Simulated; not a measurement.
# Effective band structure of ScB2 with a Sc vacancy, part 2 of 3

How much of the parent's band structure survives the defect in ScB2 with a Sc vacancy?

DFT, PBEsol, plane-wave PAW, default files, scalar-relativistic.

So far. Step 2 (The host crystal): At this lattice the functional leaves a pressure of -4.8 GPa, which narrows the bands against the functional's own equilibrium. Step 2 (The host crystal): The run ends at a pressure of -4.83 GPa.

## 4. Unfolding onto the small cell

The supercell folds the bands of 8 small cells together. Projecting each state on the small cell's wave vectors undoes that and gives the initial-state part of what angle-resolved photoemission maps, without matrix elements.

Input file input.yaml:

```yaml
crystal:
  lattice:
    - [0.0, -5.4559600438, -3.52]
    - [0.0, -5.4559600438, 3.52]
    - [-6.3, 0.0, -3.52]
  atoms:
    - { symbol: Sc, position: [0.6297041332, 0.8702958668, 0.2405917336] }
    - { symbol: Sc, position: [0.7528364162, 0.2550234172, 0.502187001] }
    - { symbol: Sc, position: [0.2449765828, 0.7471635838, 0.502187001] }
    - { symbol: Sc, position: [0.375, 0.125, 0.75] }
    - { symbol: Sc, position: [0.5050234172, 0.5028364162, -0.002187001] }
    - { symbol: Sc, position: [0.1202958668, 0.3797041332, 0.2594082664] }
    - { symbol: Sc, position: [-0.0028364162, -0.0050234172, -0.002187001] }
    - { symbol: B, position: [0.6579026298, 0.6759598792, 0.4998033388] }
    - { symbol: B, position: [0.4077059686, 0.9261565403, 0.0001966612] }
    - { symbol: B, position: [0.5407319793, 0.2907319793, 0.25] }
    - { symbol: B, position: [0.0407319793, 0.7907319793, 0.25] }
    - { symbol: B, position: [0.1761565403, 0.1577059686, 0.4998033388] }
    - { symbol: B, position: [0.3008895637, 0.5338711767, 0.75] }
    - { symbol: B, position: [0.9259598792, 0.4079026298, 0.0001966612] }
    - { symbol: B, position: [0.7838711767, 0.0508895637, 0.75] }
    - { symbol: B, position: [0.4491104363, 0.7161288233, 0.75] }
    - { symbol: B, position: [0.2092680207, 0.9592680207, 0.25] }
    - { symbol: B, position: [0.3422940314, 0.3238434597, 0.4998033388] }
    - { symbol: B, position: [0.8240401208, 0.8420973702, 0.4998033388] }
    - { symbol: B, position: [0.9661288233, 0.1991104363, 0.75] }
    - { symbol: B, position: [0.0920973702, 0.5740401208, 0.0001966612] }
    - { symbol: B, position: [0.7092680207, 0.4592680207, 0.25] }
    - { symbol: B, position: [0.5738434597, 0.0922940314, 0.0001966612] }
kpoints:
  mp_grid: { grid: [6, 6, 6] }
scf:
  occupations: { method: fermi_dirac, width: 0.05 }
  n_extra_bands: 24
hamiltonian:
  xc: pbesol
  pseudopotentials: { kind: paw }
output:
  forces: true
  stress: true
  dos:
    projected:
      site_lists:
        Sc1: [0, 5]
        Sc2: [1, 2, 4, 6]
        Sc4: [3]
        B8: [7, 8, 11, 13, 17, 18, 20, 22]
        B10: [9, 10, 16, 21]
        B13: [12, 14, 15, 19]
    de: 0.05
    e_range: [-30, 12]
    method: { smearing: { sigma: 0.1, scheme: gaussian } }
  eigenstates:
    kpoints:
      - [0.0, 0.0, 0.0]
      - [-0.0625, -0.0625, -0.125]
      - [-0.125, -0.125, -0.25]
      - [-0.1875, -0.1875, -0.375]
      - [-0.25, -0.25, -0.5]
      - [-0.3125, -0.3125, 0.375]
      # [... 32 more points ...]
      - [-0.37499925, -0.37499925, -0.2499995]
      - [-0.499999, -0.499999, -0.166666]
    e_range: [-9.0, 4.0]
    unfold: { supercell_matrix: [[-1, -2, -1], [-1, -2, 1], [-2, 0, -1]] }
```

Run with:

```sh
$ dft run input.yaml --threads 2 --pin off --max-ram 6144MiB --backend cpu --events-out ev --progress --plain --runs-dir out
```

Numbers of over 12 decimals in the logs are rounded to 6 here.

The log of the run:

```text
[...]
Crystal: 23 atoms, lattice volume = 241.983 Å³
Basis set: ecut = 420 eV, 4705 PW (Γ), exchange–correlation on 90×90×100 points (8 copies of the dense FFT grid, shifted against one another)
Bands: 87, of which v1, the nominal top of the filled ones, is band 63 counted from 1 (62 counted from 0)
Symmetry: 8 space group operations
[...]
k-points: 46 of 216
[...]
SCF iter   1: F=—  HF=-17238.143278 eV  |F-HF|=—  |Δ(HF+E_count)|=         —  Δρ=4.72e-3  dr2=8.21e-2  ethr=1.77e-3  ⟨swp⟩=4.5  Hψ=15623  notcnv=0  defer=358
[...]
SCF iter   8: F=-17238.123608 eV  HF=-17238.123608 eV  |F-HF|=2.67e-8  |Δ(HF+E_count)|=   4.59e-8  Δρ=4.02e-6  dr2=5.78e-8  ethr=8.00e-11  ⟨swp⟩=10.7  Hψ=19815  notcnv=0
SCF 1 converged in 8 iterations: F = -17238.123608 eV  dr2 = 5.78e-8
[...]
NSCF: frozen V_eff on 40 k-points
SCF converged after 8 iterations
Free energy (F): -17238.123608 eV
[...]
Internal energy: -17238.074234 eV  (E = F + TS)
E sigma→0 (E₀):  -17238.098921 eV
Entropy (-TS):   -0.049374 eV (-2.147 meV/atom)
Fermi energy:    10.583532 eV
[...]
--- Forces (eV/Å), atoms counted from 1 ---
  atom   1  Sc    -0.00977477     0.00000000     0.00000000
  atom   2  Sc     0.00028787    -0.00150479     0.00000000
  atom   3  Sc     0.00028787     0.00150479     0.00000000
  atom   4  Sc     0.00000000    -0.00000000     0.00000000
  atom   5  Sc    -0.00028787    -0.00150479     0.00000000
  atom   6  Sc     0.00977477     0.00000000     0.00000000
  atom   7  Sc    -0.00028787     0.00150479     0.00000000
  atom   8  B     -0.00134673     0.00460264     0.00134125
  atom   9  B      0.00134673     0.00460264     0.00134125
  atom  10  B     -0.00000000    -0.01635235    -0.00000000
  atom  11  B      0.00000000    -0.01635235    -0.00000000
  atom  12  B     -0.00134673     0.00460264    -0.00134125
  atom  13  B      0.00000000    -0.00817427    -0.00248294
  atom  14  B      0.00134673     0.00460264    -0.00134125
  atom  15  B      0.00000000    -0.00817427     0.00248294
  atom  16  B      0.00000000     0.00817427     0.00248294
  atom  17  B     -0.00000000     0.01635235    -0.00000000
  atom  18  B     -0.00134673    -0.00460264    -0.00134125
  atom  19  B     -0.00134673    -0.00460264     0.00134125
  atom  20  B      0.00000000     0.00817427    -0.00248294
  atom  21  B      0.00134673    -0.00460264    -0.00134125
  atom  22  B     -0.00000000     0.01635235    -0.00000000
  atom  23  B      0.00134673    -0.00460264     0.00134125
  max |Σ_I F_I| component: 1.08e-17 eV/Å
--- Stress (GPa, compression-positive) ---
       -8.811438       0.000000       0.000000
        0.000000      -9.263586       0.000000
        0.000000       0.000000      -2.447902
  P = ⅓ Tr σ = -6.8410 GPa (-68.410 kbar)
--- Band table (eV; the first three rows and the last of 46) ---
  k-point 0: bands = [... 59 lower, 10.0011, 10.1413, 10.3150, 10.3910, 10.7810, 11.0531, 11.6995, 11.8353, ... 20 higher]
  k-point 1: bands = [... 59 lower, 10.1688, 10.2127, 10.2447, 10.5522, 10.9596, 11.0100, 11.3766, 11.9070, ... 20 higher]
  k-point 2: bands = [... 59 lower, 9.8150, 9.8392, 10.6629, 10.8059, 10.8309, 11.0170, 11.3096, 12.1213, ... 20 higher]
  k-point 45: bands = [... 59 lower, 9.8259, 10.0189, 11.2613, 11.2787, 11.4502, 11.5305, 11.9670, 12.3460, ... 20 higher]
```

Run time: 66 s. Hardware: 2 threads of Arm Neoverse V2, shared host; peak memory 1.1 GiB; 2.2 min of CPU time.

This step gave:

* pressure: -6.841 GPa
* zero of energy: Fermi level
* share of occupied states in no projected shell: 0.0021 of the occupied states in the window
* DOS at the Fermi level: 5.930 states/eV/cell

A(k,E), total over k along the path and E. Zero: Fermi level.

Ten even steps from '_' (0.0 eV⁻¹) to '@' (3.2 eV⁻¹), each cell a mean:
```
____::::..--::__----....::==..__..====++****@@**..__________
______..____......==**--==..________==@@**##==______________
________________::__..==::__________--==++++::______________
______________==..__..--::..__________..::......____________
______________..____::__..________--::..........____________
..__..::::......--::..__..--......::__::@@--__..____________
--==--..__::::__..==________::----__::**__++____::__________
--::......____..::__::______..::==##**______**....--..______
@@@@++==----::..__....--::::++%%##..________::..__..--==****
..==++==****++::______..::**++--::::________..--..__====::--
____..______::..________::..::________________..====::______
____..________________....--______::..________::..======____
______::______::______::..______________________--____..--__
______________________....__________--________..--______::==
______....______--__--..::____________--____..--____________
________________..==..--______________..::..::____::________
________::__________--__________________::--______::--::____
__________--____..==..______________________________..::==..
______________==%%==______________________________________##
__________..%%**__::..________________________________..==..
__________..________--____________________________..==--____
__________::__________--________________________..--________
```
Columns: k along the path (Å⁻¹) from 0 to 5.86 (not evenly spaced); rows upwards: E (eV) from -8.7 to 3.7.

Peaks of A(k,E) at the labelled points: for each region the eleven nearest the zero at most, each over 6 % of that point's highest, and the highest may be left out; weight and spread sum the levels within three half widths or 0.3 eV, so near peaks share levels. Peaks of the spectral function, the first 40 of 55 rows:

```
point  weight on  E (eV)  A (1/eV)  weight near the peak  rms spread of levels (eV)
    Γ      total   -1.44     2.106                  0.99                      0.096
    Γ      total   -1.22     4.672                  0.99                      0.096
    Γ      total   -0.82     9.723                  1.61                      0.027
    Γ      total   -0.44     1.821                 0.279                      0.061
    Γ      total     0.2     4.203                 0.824                      0.111
    Γ      total    0.46     1.258                 0.824                      0.111
    Γ      total    1.12     1.039                 0.159                      0.005
    Γ      total    2.04     0.772                 0.121                      0.019
    Γ      total    3.58     1.166                  0.19                      0.029
    M      total   -7.38     5.716                 1.951                      0.141
    M      total   -7.12     3.338                 1.459                       0.12
    M      total   -1.72     6.649                 1.445                       0.06
    M      total   -1.38     0.588                 0.258                      0.145
    M      total   -1.18     1.141                 0.344                      0.145
    M      total   -0.94     1.263                 0.575                      0.139
    M      total   -0.84     1.984                 0.418                      0.056
    M      total   -0.08     2.484                 0.729                      0.136
    M      total     0.2     2.253                 0.729                      0.136
    M      total    2.04       0.4                 0.062                          0
    M      total    3.46     2.816                 0.774                      0.109
    K      total    -6.5     11.52                 1.914                      0.008
    K      total    -5.2     5.998                 0.952                      0.013
    K      total   -1.34     0.826                 0.326                      0.125
    K      total    -1.1     1.241                 0.297                      0.115
    K      total    0.08     5.304                 1.479                      0.072
    K      total    0.22     5.162                 1.487                      0.074
    K      total    1.92     0.757                  0.15                      0.046
    K      total    3.06     3.443                 1.464                       0.11
    K      total     3.3     5.375                 1.464                       0.11
    A      total   -5.46     6.069                 0.953                      0.001
    A      total    0.68     12.02                 1.971                      0.013
    A      total    1.38     1.405                   0.2                          0
    A      total    1.76     0.862                 0.857                      0.088
    A      total    2.06     5.721                 1.617                      0.095
    A      total    2.16     5.748                 1.527                      0.055
    A      total    2.72     5.146                 1.192                      0.128
    A      total       3     2.842                 1.197                      0.129
    A      total     3.4     5.823                 1.164                      0.042
    L      total   -3.06     0.656                  0.11                      0.084
    L      total    -2.7     3.898                 0.969                      0.088
```

The DOS has structure finer than the step of the table below, so its rows give means over 1 eV, whole bins alone (the curve runs from -28.9 to 4.42 eV). Peaks (eV: height): total -26.9: 92.5, -1.8: 16.3; B 2p -27.0: 2.34, -8.0: 2.22, -1.8: 12.1, 3.2: 2.91; Sc 3d 0.6: 4.61, 1.3: 5.05, 3.5: 12.3; B 2s -27.0: 0.537, -9.5: 2.67, -8.0: 2.92, -5.8: 1.64; Sc 4s -10.5: 0.734, -10.0: 0.622, -3.8: 0.338, -3.3: 0.288.

* holds the states left over by the projection beside any projected weight of its own. Table of DOS by E, zero at the Fermi level; means over each step; values in states/eV/cell:

```
E (eV)   total    B 2p    Sc 3d     B 2s    Sc 4s  Sc 4p*  Sc 3p
   -28       0       0        0        0        0       0      0
   -27    40.6   0.777   0.0658    0.162   0.0684       0   39.6
   -26    1.37  0.0132  0.00171  0.00168  0.00149       0   1.35
   -25       0       0        0        0        0       0      0
   -24       0       0        0        0        0       0      0
   -23       0       0        0        0        0       0      0
   -22       0       0        0        0        0       0      0
   -21       0       0        0        0        0       0      0
   -20       0       0        0        0        0       0      0
   -19       0       0        0        0        0       0      0
   -18       0       0        0        0        0       0      0
   -17       0       0        0        0        0       0      0
   -16       0       0        0        0        0       0      0
   -15       0       0        0        0        0       0      0
   -14       0       0        0        0        0       0      0
   -13       0       0        0        0        0       0      0
   -12  1.9e-4       0        0   9.7e-5   8.4e-5  3.1e-7      0
   -11    1.10   0.103   0.0186    0.587    0.382  0.0138      0
   -10    3.30   0.636    0.125     1.91    0.535  0.0943      0
    -9    4.57    1.39    0.422     2.33    0.293   0.132      0
    -8    5.34    1.87    0.778     2.47    0.114   0.108      0
    -7    2.69    1.22    0.343     1.02   0.0511  0.0495      0
    -6    4.91    2.76    0.597     1.40   0.0601  0.0878      0
    -5    4.32    2.68    0.567    0.860    0.157  0.0564      0
    -4    6.34    4.51    0.815    0.654    0.254   0.100      0
    -3    8.98    6.69     1.39    0.523    0.238   0.137      0
    -2    12.9    9.65     2.53    0.281    0.207   0.230      0
    -1    11.1    7.30     3.43    0.117   0.0646   0.168      0
     0    6.40    2.71     3.49   0.0605   0.0554  0.0859      0
     1    5.48    1.51     3.72   0.0649   0.0974  0.0909      0
     2    3.99   0.939     2.90   0.0338   0.0431  0.0706      0
     3    9.96    2.02     7.46    0.223   0.0575   0.200      0
```

Simulated valence spectra by photon energy, shown to 13 eV, since a deeper line would dwarf them at some energies; the 100 % can be that line's tail at the edge; this run's widths, added to any smearing of the DOS itself: Gaussian 0.6 eV, Lorentzian 0.05 eV plus 0.03 an eV of depth. Table of intensity by binding energy, zero at the Fermi level; values in % of the maximum within 13 eV:

```
binding energy (eV)  21.2 eV  40.8 eV  600 eV  1486.7 eV  5414.7 eV
               -1.0    0.914     1.01    3.04       3.01       1.96
               -0.5     3.40     4.35    7.04       5.01       2.63
                0.0     29.8     39.5    47.8       24.4       8.11
                0.5     63.4     77.0    86.5       43.2       14.1
                1.0     83.6     91.6    95.8       49.7       19.4
                1.5     99.3     99.9    99.5       55.8       29.0
                2.0     89.3     84.9    84.9       53.5       36.1
                2.5     73.1     67.7    72.0       50.8       39.6
                3.0     59.3     54.4    63.1       49.0       41.8
                3.5     49.9     45.3    57.5       48.5       44.5
                4.0     41.6     38.0    54.1       48.7       46.3
                4.5     32.6     30.8    50.7       47.6       44.9
                5.0     28.2     27.8    51.7       48.7       42.5
                5.5     27.5     27.9    57.0       53.0       41.4
                6.0     28.8     29.6    63.8       59.7       45.5
                6.5     21.9     23.1    53.4       51.1       40.2
                7.0     17.0     19.2    50.3       49.0       38.3
                7.5     23.5     28.4    79.2       76.7       59.0
                8.0     27.6     34.0    97.4       95.6       76.2
                8.5     24.5     30.1    93.2       95.1       81.0
                9.0     21.2     26.3    90.7       97.0       88.9
                9.5     17.7     22.4    88.7       99.8       98.6
               10.0     12.5     16.2    74.2       88.7       96.4
               10.5     7.52     10.1    53.5       68.3       81.9
               11.0     3.80     5.41    33.5       44.3       54.5
               11.5        -     2.09    16.2       20.9       22.8
               12.0        -    0.915    10.1       12.5       10.8
               12.5        -    0.583    8.93       10.9       8.41
```

Maxima picked by a test of local sharpness, so broad peaks and shoulders can be missing; peaks within 0.45 eV of a curve's cut are left out. Valence peaks, by row:

```
photon energy (eV)  binding energy (eV)  height (% of the maximum within 13 eV)  main shell  its share (%)
              21.2                 7.95                                   27.71        B 2p           43.4
              21.2                 5.85                                   29.27        B 2p          62.76
              21.2                  1.6                                     100        B 2p          67.37
              40.8                 7.95                                   34.11        B 2s          40.77
              40.8                  5.9                                   29.98        B 2p          37.41
              40.8                 1.45                                     100       Sc 3d          59.08
               600                26.85                                    5745       Sc 3p          99.91
               600                 8.05                                   97.61        B 2s          73.68
               600                 5.95                                   64.04        B 2s          66.15
               600                  1.4                                     100       Sc 3d          78.12
              1487                26.85                                    7060       Sc 3p          99.92
              1487                 9.45                                     100        B 2s          72.19
              1487                  8.1                                   96.19        B 2s          78.97
              1487                    6                                   59.77        B 2s          74.97
              1487                 1.65                                    56.4       Sc 3d          56.59
              5415                26.85                                    4619       Sc 3p          99.86
              5415                  9.7                                     100        B 2s          52.52
              5415                    6                                   45.52        B 2s           75.7
              5415                 4.05                                   46.35       Sc 4s          52.29
```

(Continued in part 3 of 3.)

[Logs are printed without paths, hosts, clocks, repeated set-up lines and the standing remarks that a program may print on its own settings, such as how far it seeks lower states.]

[Hosts, paths, dates, database ids (printed as entryN), source tags and the programs' standing remarks are cut or masked in the printed files.]

[Maps of the electrostatic potential energy from the program leave out the sawtooth potential of an applied field or a dipole correction, so their vacuum need not be flat; work functions include it.]
